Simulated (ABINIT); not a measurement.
# Beyond one shot: TePb (Fm-3m)

Wanted: G0W0 and self-consistent gaps of TePb (Fm-3m), with the cost of the cycles.

Method: LDA and many-body steps on it, plane waves, in ABINIT 10.8.3.

**The experiments to reproduce.**

- Gap 0.19 eV: electronic band gap at 4 K; 4 K; bulk crystal (quoted in “Lattice Properties of PbX (X = S, Se, Te): Experimental Studies and ab initio Calculations Including Spin-Orbit Effects”, 2008, arxiv:0808.3152).

- Gap 0.37 eV: thermally activated gap from Seebeck maximum; Seebeck coefficient maximum; bulk crystal (Bridgman-grown p-type crystal, maximum near 450-500 K) (“Site-Specific Contributions to the Band Inversion in a Topological Crystalline Insulator”, 2015, arxiv:1506.06328).

- Gap 0.32 eV: direct gap at L; earlier experiment (Expt. column of Table 1); 300 K; bulk crystal (literature value) (quoted in “Electronic band structure of epitaxial PbTe (111) thin films observed by angle-resolved photoemission spectroscopy”, 2017, arxiv:1704.07516).

### Step 1. The starting structure

It takes space group Fm-3m (No. 225, cubic). Conventional cell: a = 6.462 Å, b = 6.462 Å, c = 6.462 Å, α = 90.00°, β = 90.00°, γ = 90.00°. Te has 6 Pb at 3.23 Å nearest. Pb has 6 Te at 3.23 Å nearest. Farther neighbours and most contacts between anions are not listed.

The cell and positions come from the Crystallography Open Database and are kept as given unless a step says otherwise. Spin-orbit coupling is left out unless a step names it.

### Step 2. Empty states on the mesh, 4×4×4 mesh, 63 bands

This step: ABINIT 10.8.3; DFT, LDA, plane waves, norm-conserving pseudopotentials.

The sums over transitions need many empty states on a uniform mesh; this step solves for them.

Input file run.abi:

```
acell 3*1.0 Angstrom
rprim 
  0.000000000000 3.231000000000 3.231000000000
  3.231000000000 -0.000000000000 3.231000000000
  3.231000000000 3.231000000000 -0.000000000000
ntypat 2
znucl 52 82
natom 2
typat 1 2
xred 
  0.500000000000 0.500000000000 0.500000000000
  0.000000000000 0.000000000000 0.000000000000
pp_dirpath "pseudos"
pseudos "Te.upf, Pb.upf"
ecut 34
ngkpt 4 4 4
nshiftk 1
shiftk 0 0 0
kptopt 1
chksymbreak 0
iscf -2
irdden 1
istwfk *1
nband 63
nbdbuf 4
tolwfr 1e-09
nstep 60
prtvol 0
indata_prefix "in"
outdata_prefix "out"
tmpdata_prefix "tmp"
```

On the command line:

```
$ OMP_NUM_THREADS=1 mpirun -n 4 abinit run.abi > log
```

Numbers of over 12 decimals in the logs are rounded to 6 here.

The program printed:

```text
.Version 10.8.3 of ABINIT. v10.8.2 released Aug 2026.

 Symmetries : space group Fm -3 m (#225); Bravais cF (face-center cubic)
[... echo of the input left out ...]
== DATASET  1 ==================================================================
-   mpi_nproc: 4, omp_nthreads: 1 (-1 if OMP is not activated)

--- !DatasetInfo
iteration_state: {dtset: 1, }
dimensions: {natom: 2, nkpt: 8, mband: 63, nsppol: 1, nspinor: 1, nspden: 1, mpw: 4338, }
cutoff_energies: {ecut:  34.0, pawecutdg:  -1.0, }
[...]
1.18197    1.18197    1.18197    1.22072    1.27591    1.28453    1.28453    1.30425
   1.30425    1.30425    1.30748    1.30748    1.30748    1.35308    1.35308    1.35308
   1.41830    1.41830    1.41830    1.42520    1.42520    1.42520    1.45563
 prteigrs : prtvol=0 or 1, do not print more k-points.

== END DATASET(S) ==============================================================
================================================================================

 -outvars: echo values of variables after computation  --------
            nband          63
             nkpt           8
          spgroup         225
 [... the other variables as echoed above ...]

 Calculation completed.
```

Run time: 74 s. Hardware: 4 MPI ranks of Intel Xeon at 2.80GHz (Skylake/Cascade Lake), shared host; peak memory 0.33 GiB; 2.5 min of CPU time.

This step gave:

| Item | Value |
| --- | --- |
| gap | 0.6555 eV |
| k of the valence top | 0.5, 0, 0 |
| k of the conduction bottom | 0.5, 0, 0 |
| least direct gap | 0.6555 eV |
| k points computed | 8 |
| lowest point of the top converged band, above the valence top | 34.72 eV |

On this mesh the gap is 0.656 eV.

The density comes from a self-consistent run that is not shown.

### Step 3. Screening, 4×4×4 mesh, 59 bands, screening to 106.1 eV

The RPA dielectric matrix is built and inverted for each q.

This step: RPA screening on LDA, plane waves, norm-conserving pseudopotentials.

run.abi, as its differences from that of step 2:

```diff
@@ -20,10 +20,11 @@
 chksymbreak 0
-iscf -2
-irdden 1
 istwfk *1
-nband 63
-nbdbuf 4
-tolwfr 1e-09
-nstep 60
-prtvol 0
+occopt 1
+irdwfk 1
+optdriver 3
+nband 59
+ecuteps 3.9
+inclvkb 2
+awtr 1
+symchi 1
 indata_prefix "in"
```

The program printed:

```text
.Version 10.8.3 of ABINIT. v10.8.2 released Aug 2026.

 Symmetries : space group Fm -3 m (#225); Bravais cF (face-center cubic)
[... echo of the input left out ...]
== DATASET  1 ==================================================================
-   mpi_nproc: 4, omp_nthreads: 1 (-1 if OMP is not activated)

--- !DatasetInfo
iteration_state: {dtset: 1, }
dimensions: {natom: 2, nkpt: 8, mband: 59, nsppol: 1, nspinor: 1, nspden: 1, mpw: 4338, }
cutoff_energies: {ecut:  34.0, pawecutdg:  -1.0, }
electrons: {nelect:   3.00000000E+01, charge:   0.00000000E+00, occopt:   1.00000000E+00, tsmear:   1.00000000E-02, }

 SCREENING: Calculation of the susceptibility and dielectric matrices

 Based on a program developped by R.W. Godby, V. Olevano, G. Onida, and L. Reining.
 Incorporated in ABINIT by V. Olevano, G.-M. Rignanese, and M. Torrent.
.Using double precision arithmetic ; gwpc =  8

[... cell and pseudopotentials left out ...]
--------------------------------------------------------------------------------

 ==== K-mesh for the wavefunctions ====
 Number of points in the irreducible wedge :     8
[... list of points left out ...]
 Together with 48 symmetry operations and time-reversal symmetry
 yields    64 points in the full Brillouin Zone.

 ==== Q-mesh for the screening function ====
 Number of points in the irreducible wedge :     8
[... list of points left out ...]
 Together with 48 symmetry operations and time-reversal symmetry
 yields    64 points in the full Brillouin Zone.

 setmesh: FFT mesh size selected  =    30x   30x   30
          total number of points  =        27000

 vcoul_init : cutoff-mode = AUXILIARY_FUNCTION
 q-points for optical limit:   1
     1)      0.000010    0.000020    0.000030

- screening: taking advantage of time-reversal symmetry
- Maximum band index for partially occupied states nbvw = 15
- Remaining bands to be divided among processors   nbcw = 44
- Number of bands treated by each node ~11

 Number of electrons calculated from density =   30.0000; Expected =   30.0000
 average of density, n =  0.065900
 r_s =    1.5358
 omega_plasma =   24.7627 [eV]

 calculating chi0 at frequencies [eV] :
  1    0.000000E+00    0.000000E+00
  2    0.000000E+00    2.476267E+01

--------------------------------------------------------------------------------
  q-point number  1        q = ( 0.000000, 0.000000, 0.000000) [r.l.u.]
--------------------------------------------------------------------------------
[... chi0 elements left out ...]
 For q-point:  0.000010 0.000020 0.000030
  dielectric constant =  43.6835
  dielectric constant without local fields =  47.1420

  Average fulfillment of the sum rule on Im[epsilon] for q-point    1 :     51.61  [%]
[... wings left out ...]
  q-point number  2        q = ( 0.250000, 0.000000, 0.000000) [r.l.u.]
--------------------------------------------------------------------------------
[... chi0 elements left out ...]
  Average fulfillment of the sum rule on Im[epsilon] for q-point    2 :     73.84  [%]

 [... 6 further q-points ...]
```

It took 5.9 min on 4 MPI ranks; peak memory 0.79 GiB.

This step gave:

```
ε∞ with local fields, on this mesh, along the program's q direction : 43.68
the same without local fields                                       : 47.14
plasma frequency                                                    : 24.76 eV
plane waves in the screening matrix                                 : 169
```

Local fields lower ε∞ by 7 %.

### Step 4. G0W0

The self-energy is evaluated for the states that the input lists, and the levels follow from it, in one-shot runs by the linearised quasiparticle equation.

This step: G0W0 on LDA, plane waves, norm-conserving pseudopotentials.

run.abi, as its differences from that of step 3:

```diff
@@ -23,8 +23,17 @@
 irdwfk 1
-optdriver 3
+optdriver 4
 nband 59
+gwcalctyp 0
+ecutsigx 34
+symsigma 1
+nkptgw 2
+kptgw 
+  0.5000000000 0.0000000000 0.0000000000
+  0.0000000000 0.0000000000 0.0000000000
+bdgw 
+  13 18
+  13 18
 ecuteps 3.9
-inclvkb 2
-awtr 1
-symchi 1
+irdscr 1
+ppmodel 1
 indata_prefix "in"
```

The program printed:

```text
.Version 10.8.3 of ABINIT. v10.8.2 released Aug 2026.

 Symmetries : space group Fm -3 m (#225); Bravais cF (face-center cubic)
[... echo of the input left out ...]
== DATASET  1 ==================================================================
-   mpi_nproc: 4, omp_nthreads: 1 (-1 if OMP is not activated)

--- !DatasetInfo
iteration_state: {dtset: 1, }
dimensions: {natom: 2, nkpt: 8, mband: 59, nsppol: 1, nspinor: 1, nspden: 1, mpw: 4338, }
cutoff_energies: {ecut:  34.0, pawecutdg:  -1.0, }
electrons: {nelect:   3.00000000E+01, charge:   0.00000000E+00, occopt:   1.00000000E+00, tsmear:   1.00000000E-02, }

 SIGMA: Calculation of the GW corrections

 Based on a program developped by R.W. Godby, V. Olevano, G. Onida, and L. Reining.
 Incorporated in ABINIT by V. Olevano, G.-M. Rignanese, and M. Torrent.
.Using double precision arithmetic ; gwpc =  8

[... cell and pseudopotentials left out ...]
--------------------------------------------------------------------------------

 ==== K-mesh for the wavefunctions ====
 Number of points in the irreducible wedge :     8
[... list of points left out ...]
 Together with 48 symmetry operations and time-reversal symmetry
 yields    64 points in the full Brillouin Zone.

 ==== Q-mesh for screening function ====
 Number of points in the irreducible wedge :     8
[... list of points left out ...]
 Together with 48 symmetry operations and time-reversal symmetry
 yields    64 points in the full Brillouin Zone.

 vcoul_init : cutoff-mode = AUXILIARY_FUNCTION
 q-points for optical limit:   1
     1)      0.000010    0.000020    0.000030
 setmesh: FFT mesh size selected  =    45x   45x   45
          total number of points  =        91125

 Number of electrons calculated from density =   30.0000; Expected =   30.0000
 average of density, n =  0.065900
 r_s =    1.5358
 omega_plasma =   24.7627 [eV]

 === KS Band Gaps ===
  >>>> For spin  1
   Minimum direct gap =   0.6554 [eV], located at k-point      :   0.5000  0.0000  0.0000
   Fundamental gap    =   0.6554 [eV], Top of valence bands at :   0.5000  0.0000  0.0000
                                       Bottom of conduction at :   0.5000  0.0000  0.0000
 SIGMA fundamental parameters:
 PLASMON POLE MODEL  1
 number of plane-waves for SigmaX                 4285
 number of plane-waves for SigmaC and W            169
 number of plane-waves for wavefunctions          4285
 number of bands                                    59
 number of independent spin polarizations            1
 number of spinorial components                      1
 number of k-points in IBZ                           8
 number of q-points in IBZ                           8
 number of symmetry operations                      48
 number of k-points in BZ                           64
 number of q-points in BZ                           64
 number of frequencies for dSigma/dE                 9
 frequency step for dSigma/dE [eV]                0.25
 number of omega for Sigma on real axis              0
 max omega for Sigma on real axis  [eV]           0.00
 zcut for avoiding poles [eV]                     0.10

 EPSILON^-1 parameters (SCR file):
 dimension of the eps^-1 matrix on file            169
 dimension of the eps^-1 matrix used               169
 number of plane-waves for wavefunctions          4285
 number of bands                                    59
 number of q-points in IBZ                           8
 number of frequencies                               2
 number of real frequencies                          1
 number of imag frequencies                          1

 matrix elements of self-energy operator (all in [eV])

 Perturbative Calculation

--- !SelfEnergy_ee
iteration_state: {dtset: 1, }
kpoint     : [   0.500,    0.000,    0.000, ]
spin       : 1
KS_gap     :    0.655
QP_gap     :    0.998
Delta_QP_KS:    0.343
data: !SigmaeeData |
     Band     E0 <VxcDFT>   SigX SigC(E0)      Z dSigC/dE  Sig(E)    E-E0       E
       13   3.040 -12.065 -14.364   1.935   0.783  -0.278 -12.350  -0.285   2.755
       14   3.040 -12.065 -14.364   1.935   0.783  -0.278 -12.350  -0.285   2.755
       15   3.875 -12.386 -13.768   1.145   0.792  -0.263 -12.573  -0.188   3.688
       16   4.531 -10.163  -7.236  -2.733   0.801  -0.249 -10.008   0.155   4.686
       17   5.112 -10.388  -7.611  -2.615   0.798  -0.252 -10.259   0.129   5.241
       18   5.112 -10.388  -7.611  -2.615   0.798  -0.252 -10.259   0.129   5.241

--- !SelfEnergy_ee
iteration_state: {dtset: 1, }
kpoint     : [   0.000,    0.000,    0.000, ]
spin       : 1
KS_gap     :    5.340
QP_gap     :    5.832
Delta_QP_KS:    0.492
data: !SigmaeeData |
     Band     E0 <VxcDFT>   SigX SigC(E0)      Z dSigC/dE  Sig(E)    E-E0       E
[...]
16   7.910 -11.177  -7.424  -3.615   0.782  -0.279 -11.069   0.108   8.018
       17   7.910 -11.177  -7.424  -3.615   0.782  -0.279 -11.069   0.108   8.018
       18   7.910 -11.177  -7.424  -3.615   0.782  -0.279 -11.069   0.108   8.018

== END DATASET(S) ==============================================================
================================================================================

 -outvars: echo values of variables after computation  --------
           etotal      0.0000000000E+00
            nband          59
             nkpt           8
          spgroup         225
 [... the other variables as echoed above ...]

 Calculation completed.
```

Run time: 27 s. Hardware: 4 MPI ranks; peak memory 0.93 GiB; 50 s of CPU time.

This step gave:

```
G0W0 gap on the points computed              : 0.9980 eV
starting gap on the mesh                     : 0.6555 eV
k of the valence top                         : 0.5, 0, 0
k of the conduction bottom                   : 0.5, 0, 0
Z at the valence top                         : 0.792
Z at the conduction bottom                   : 0.801
least direct G0W0 gap on the computed points : 0.9980 eV
```

The gap on the mesh goes from 0.66 eV to 1.00 eV, a correction of +0.34 eV.

(Continued in part 2 of 2.)

[Paths, hosts, dates, memory and timing lines, banners, echoed tables and standing remarks are left out of the program output.]

[Logs are printed without paths, hosts, clocks, repeated set-up lines and the standing remarks that a program may print on its own settings, such as how far it seeks lower states.]

[Runs of the session that timed out or met a known fault of the program may be left out.]

[Hosts, paths, dates, database ids (printed as entryN), source tags and the programs' standing remarks are cut or masked in the printed files.]

[G0W0 gaps are taken among the corrected bands and points alone; a level outside them can change the order at an edge.]

[Where the unnamed code stands beside ABINIT at settings called matched, ABINIT's density can come from a denser mesh and the files from another edition; pairs whose starting gaps differed by over 0.03 eV were left out, so agreement reads better than it is.]
